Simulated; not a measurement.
# Squeezing and shearing ThTi2O6 (C2/m) (108 atoms), part 3 of 3

Aim: relax ThTi2O6 (C2/m) (108 atoms), then change its volume and shape to read moduli from the stress.

Kohn-Sham DFT, PBE, PAW (set soft_2), plane waves.

The cell: 12 Th, 24 Ti and 72 O. The Brillouin zone is sampled at Γ only. Spin–orbit coupling is left out.

So far. Step 9 (Stretched by 1 % along x): The relaxation converged after 3 steps, 0.0373 eV below its start, with a largest force component of 0.012 eV/Å. Step 9 (Stretched by 1 % along x): Stretched by 1 % along x: the energy stands 0.105 eV above that of the reference, at a pressure of -1.39 GPa.

### Step 10. Compressed by 1 % along x

The relaxed cell is strained along x alone, which gives the stiffness along x and its coupling to y and z.

Contents of input.yaml:

```yaml
crystal:
  lattice:
    - [9.83882, 3.0e-05, -0.01612]
    - [4.0e-05, 11.51181, -3.0e-05]
    - [-6.81949, -5.0e-05, 12.39585]
  atoms:
    [... the 108 atom lines of step 4 ...]
kpoints:
  mp_grid: { grid: [1, 1, 1] }
hamiltonian:
  xc: pbe
scf:
  occupations: { method: gaussian, width: 0.05 }
output:
  forces: true
  eigenvalues: true
  stress: true
relax:
  f_tol: 0.05
  max_steps: 70
```

On the command line:

```bash
> dft run input.yaml --threads 4 --pin off --max-ram 8192MiB --backend cpu --events-out ev --progress --plain --runs-dir out
```

Numbers of over 12 decimals in the logs are rounded to 6 here.

What it wrote:

```text
[...]
Crystal: 108 atoms, lattice volume = 1402.721 Å³
Basis set: ecut = 420 eV, 27449 PW (Γ), exchange–correlation on 144×160×192 points (8 copies of the dense FFT grid, shifted against one another)
Bands: 540, of which v1, the nominal top of the filled ones, is band 432 counted from 1 (431 counted from 0)
Symmetry: 1 space group operations
[...]
k-points: 1
[...]
SCF iter   1: F=—  HF=-259833.236949 eV  |F-HF|=—  |Δ(HF+E_count)|=         —  Δρ=2.91e-3  dr2=5.22e-2  ethr=1.77e-3  ⟨swp⟩=6.0  Hψ=2231  notcnv=0  defer=2
[...]
SCF iter   5: F=—  HF=-259833.288497 eV  |F-HF|=—  |Δ(HF+E_count)|=   1.25e-4  Δρ=6.94e-5  dr2=5.91e-5  ethr=4.36e-8  ⟨swp⟩=2.0  Hψ=723  notcnv=0  defer=25
SCF iter   6: F=-259833.288547 eV  HF=-259833.288544 eV  |F-HF|=2.80e-6  |Δ(HF+E_count)|=   4.75e-5  Δρ=3.10e-5  dr2=1.74e-5  ethr=6.84e-9  ⟨swp⟩=12.0  Hψ=2208  notcnv=0
SCF 1 converged in 6 iterations: F = -259833.288547 eV  dr2 = 1.74e-5
[...]
relax step   1: F+E_penalty+E_count = -259833.28854706 eV  Δ(F+E_penalty+E_count) = +0.000e0 eV  max|allowed force component| = 2.344e-1 eV/Å  Δτ_max = 0.0000 Å  (6 SCF iters, dr2 threshold 6.25e-5 eV, accepted)
[...]
relax step   2: F+E_penalty+E_count = -259833.32050235 eV  Δ(F+E_penalty+E_count) = -3.196e-2 eV  max|allowed force component| = 1.067e-1 eV/Å  Δτ_max = 0.0130 Å  (7 SCF iters, dr2 threshold 3.43e-6 eV, accepted)
[...]
relax step   3: F+E_penalty+E_count = -259833.32981468 eV  Δ(F+E_penalty+E_count) = -9.312e-3 eV  max|allowed force component| = 1.062e-2 eV/Å  Δτ_max = 0.0060 Å  (7 SCF iters, accepted)
SCF converged after 7 iterations
Free energy (F): -259833.329815 eV
[...]
Internal energy: -259833.329815 eV  (E = F + TS)
E sigma→0 (E₀):  -259833.329815 eV
Fermi energy:    9.787329 eV
[...]
Σ components = -259833.329815   (vs F -259833.329815, Δ=0.00e0)
--- Forces (eV/Å), atoms counted from 1 ---
  atom   1  Th     0.00031855    -0.00075297     0.00005416
  atom   2  Th    -0.00009112    -0.00029498    -0.00058745
  atom   3  Ti    -0.00985615     0.00003569    -0.00349090
  atom   4  Ti     0.01022098     0.00018453     0.00459013
[...]
atom 108  O     -0.00217544     0.00007396    -0.00834250
  max |Σ_I F_I| component: 2.81e-6 eV/Å
--- Stress (GPa, compression-positive) ---
        2.345343      -0.000166       0.174197
       -0.000166       0.936214       0.000180
        0.174197       0.000180       1.103336
  P = ⅓ Tr σ = 1.4616 GPa (14.616 kbar)
--- Band table (eV) ---
[...]
--- Relaxed structure (3 steps of the walk, 3 accepted, 0 SCFs on fresh bases) ---
  F+E_penalty+E_count = -259833.32981468 eV   max|allowed force component| = 1.062e-2 eV/Å
  atoms:
    - { symbol: Th, position: [0.999753, 0.999735, 0.999801] }
    - { symbol: Th, position: [0.499911, 0.166403, 0.999866] }
    - { symbol: Ti, position: [0.822704, 0.999723, 0.196135] }
    - { symbol: Ti, position: [0.176935, 0.999733, 0.303518] }
[...]
- { symbol: O, position: [0.844679, 0.833030, 0.945418] }
```

Run time: 47 s. Hardware: 4 threads of Intel Xeon Platinum 8488C (Sapphire Rapids), shared host; peak memory 2.4 GiB; 2.9 min of CPU time.

The relaxation converged after 3 steps, 0.0413 eV below its start, with a largest force component of 0.011 eV/Å.

Compressed by 1 % along x: the energy stands 0.105 eV above that of the reference, at a pressure of 1.46 GPa.

### Step 11. Sheared by 2 % in xy

A shear of the relaxed cell gives the modulus that volume changes can't reach.

input.yaml, the sections that differ from step 10:

```yaml
crystal:
  lattice:
    - [9.9382, 0.09941, -0.01612]
    - [0.11516, 11.51181, -3.0e-05]
    - [-6.88837, -0.06893, 12.39585]
  atoms:
    [... the 108 atom lines of step 4 ...]
# kpoints, hamiltonian, scf, output, relax: as in step 10
```

What it wrote:

```text
[...]
Crystal: 108 atoms, lattice volume = 1416.748 Å³
Basis set: ecut = 420 eV, 27695 PW (Γ), exchange–correlation on 144×160×192 points (8 copies of the dense FFT grid, shifted against one another)
Bands: 540, of which v1, the nominal top of the filled ones, is band 432 counted from 1 (431 counted from 0)
Symmetry: 1 space group operations
[...]
k-points: 1
[...]
SCF iter   1: F=—  HF=-259833.263760 eV  |F-HF|=—  |Δ(HF+E_count)|=         —  Δρ=2.91e-3  dr2=5.51e-2  ethr=1.77e-3  ⟨swp⟩=6.0  Hψ=2154  notcnv=0  defer=10
[...]
SCF iter   5: F=—  HF=-259833.315431 eV  |F-HF|=—  |Δ(HF+E_count)|=   1.26e-4  Δρ=7.13e-5  dr2=6.52e-5  ethr=4.75e-8  ⟨swp⟩=2.0  Hψ=725  notcnv=0  defer=36
SCF iter   6: F=-259833.315485 eV  HF=-259833.315482 eV  |F-HF|=3.63e-6  |Δ(HF+E_count)|=   5.05e-5  Δρ=3.21e-5  dr2=1.92e-5  ethr=7.23e-9  ⟨swp⟩=13.0  Hψ=2268  notcnv=0
SCF 1 converged in 6 iterations: F = -259833.315485 eV  dr2 = 1.92e-5
[...]
relax step   1: F+E_penalty+E_count = -259833.31548535 eV  Δ(F+E_penalty+E_count) = +0.000e0 eV  max|allowed force component| = 1.112e-1 eV/Å  Δτ_max = 0.0000 Å  (6 SCF iters, dr2 threshold 6.25e-5 eV, accepted)
[...]
relax step   2: F+E_penalty+E_count = -259833.34580878 eV  Δ(F+E_penalty+E_count) = -3.032e-2 eV  max|allowed force component| = 5.259e-2 eV/Å  Δτ_max = 0.0154 Å  (8 SCF iters, accepted)
[...]
relax step   3: F+E_penalty+E_count = -259833.34915617 eV  Δ(F+E_penalty+E_count) = -3.347e-3 eV  max|allowed force component| = 1.195e-2 eV/Å  Δτ_max = 0.0100 Å  (7 SCF iters, accepted)
SCF converged after 7 iterations
Free energy (F): -259833.349156 eV
[...]
Internal energy: -259833.349156 eV  (E = F + TS)
E sigma→0 (E₀):  -259833.349156 eV
Fermi energy:    9.635439 eV
[...]
Σ components = -259833.349156   (vs F -259833.349156, Δ=0.00e0)
--- Forces (eV/Å), atoms counted from 1 ---
  atom   1  Th     0.00013533    -0.00012025     0.00020422
  atom   2  Th     0.00026698     0.00004603     0.00047804
  atom   3  Ti     0.00002364     0.01124966     0.00133425
  atom   4  Ti    -0.00012269    -0.01111147    -0.00102811
[...]
atom 108  O      0.00027320     0.00526207     0.00108418
  max |Σ_I F_I| component: 2.77e-6 eV/Å
--- Stress (GPa, compression-positive) ---
        0.040798      -0.897298      -0.009883
       -0.897299       0.008988      -0.343540
       -0.009883      -0.343540      -0.000645
  P = ⅓ Tr σ = 0.0164 GPa (0.164 kbar)
--- Band table (eV) ---
[...]
--- Relaxed structure (3 steps of the walk, 3 accepted, 0 SCFs on fresh bases) ---
  F+E_penalty+E_count = -259833.34915617 eV   max|allowed force component| = 1.195e-2 eV/Å
  atoms:
    - { symbol: Th, position: [0.999757, 0.999734, 0.999802] }
    - { symbol: Th, position: [0.499902, 0.166400, 0.999862] }
    - { symbol: Ti, position: [0.823286, 0.998944, 0.196296] }
    - { symbol: Ti, position: [0.176354, 1.000512, 0.303359] }
[...]
- { symbol: O, position: [0.845300, 0.834305, 0.944721] }
```

The job ended after 49 s (4 threads; peak memory 2.4 GiB).

The relaxation converged after 3 steps, 0.0337 eV below its start, with a largest force component of 0.012 eV/Å.

Sheared by 2 % in xy: the energy stands 0.0858 eV above that of the reference, at a pressure of 0.0164 GPa.

### Step 12. Pressure against volume

Atoms are relaxed at each volume, in the scaled cell.

```csv
volume change (%),volume (Å³/atom),energy change (meV/atom),pressure (GPa),largest move on relaxing (Å),bonds,gap (eV)
-3,12.726,5.89,4.80,0.05,240,3.10
-1.5,12.923,1.45,2.33,0.03,240,3.09
+0,13.119,0.00,0.01,-,240,3.07
+3,13.513,5.32,-4.18,0.05,240,3.05
+5,13.775,14.35,-6.73,0.08,240,3.00
```

### Step 13. Uniaxial strain and shear

Stress (GPa, compression positive) less that of the relaxed cell, atoms relaxed:

```csv
strain,xx,yy,zz,xy,energy change (meV/atom)
stretched by 1 % along x,-2.264,-0.897,-1.023,0.000,0.98
compressed by 1 % along x,2.320,0.948,1.100,0.000,0.97
sheared by 2 % in xy,0.015,0.021,-0.004,-0.897,0.79
```

### Step 14. Findings

The bulk modulus, from the slope of pressure against ln V over the three points nearest the relaxed volume, is 145 GPa; a quadratic over all points gives a pressure derivative of about 3.2. The gap goes from 3.10 eV at the smallest volume to 3.00 eV at the largest, -1.1 eV per unit of ln V by a straight line, on the run's k-points. In the Cartesian axes of the cell, finite differences give C11 = 229, C12 = 92.3, C13 = 106 and C66 = 44.8 GPa (the shear of 2 % is the engineering strain, εxy = 0.01).

Caveats: Strains are finite and relaxations stop at the force tolerance of the input, which can leave moduli too stiff; they are those of a static cell at zero temperature. Volumes are changed with the cell's shape held, so in an anisotropic solid the modulus lies over the one under free hydrostatic load. The program notes that the SCF threshold of the relaxations is loose for the stress.

The DFT runs together took 9 min of wall time.

[Logs are printed without paths, hosts, clocks, repeated set-up lines and the standing remarks that a program may print on its own settings, such as how far it seeks lower states.]

[Hosts, paths, dates, database ids (printed as entryN), source tags and the programs' standing remarks are cut or masked in the printed files.]
